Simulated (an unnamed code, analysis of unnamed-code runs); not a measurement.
### MnBr2 (I4_1/amd): does an added hole stay on Mn?

The cell holds 48 atoms: 16 Mn and 32 Br. Its edges and angles: a = 10.952 Å, b = 10.952 Å, c = 10.950 Å, α = 90.0°, β = 90.0°, γ = 90.0°. It derives from MnBr2 (space group I4_1/amd). Nearest the centre at fractional (0.500, 0.500, 0.375): Br48 at 1.87 Å, Br21 at 1.88 Å, Mn15 at 1.94 Å, Mn6 at 1.94 Å, Br19 at 3.28 Å, Br38 at 3.28 Å, Br27 at 3.33 Å, Br42 at 3.33 Å. The cell carries charge +1.

```yaml
method: plane-wave PAW DFT, PBEsol+U; relaxation of all atoms of a supercell at fixed charge in a uniform background; PAW set soft_1 (and 2 further levels or steps)
program: the unnamed code and analysis of the unnamed code runs 0.2.0
settings_of_one_run: cutoff 420 eV, 1×1×1 k-mesh, smearing width 0.01 eV, sites (14, 5), host order antiferromagnetic in the unit cell, high spin, PAW set soft 1, cell from the host's, relaxed in a run of its own, Hubbard terms Mn d U_eff 4.5 eV
cost: 2 runs, 90 s in all on 8 threads of AMD EPYC 7B13 (Zen 3), shared host (the runs of this entry)
notes: The cell carries charge +1 in a uniform background. The run is spin-polarised, with a total moment of 1.00 μB a cell (absolute 78.54). One k-point samples the zone, so gaps and level spacings can miss the band edges.
carrier_trapped_on_the_chosen_site: no
size_of_the_moment_change_on_that_site: 0.03 μB
```

With PBEsol+U (4.5 eV) (Mn d 4.5 eV) the hole does not stay on the chosen Mn atom: it is spread over more than 30 atoms in effect, so no hop between such sites was computed. The magnetic order was assumed and need not be the ground state; parallel spins on neighbours help a carrier to spread. The search for lower electronic states was switched off. Another U, a hybrid or another start may give another answer.

[Logs are printed without paths, hosts, clocks, repeated set-up lines and the standing remarks that a program may print on its own settings, such as how far it seeks lower states.]

[Hosts, paths, dates, database ids (printed as entryN), source tags and the programs' standing remarks are cut or masked in the printed files.]
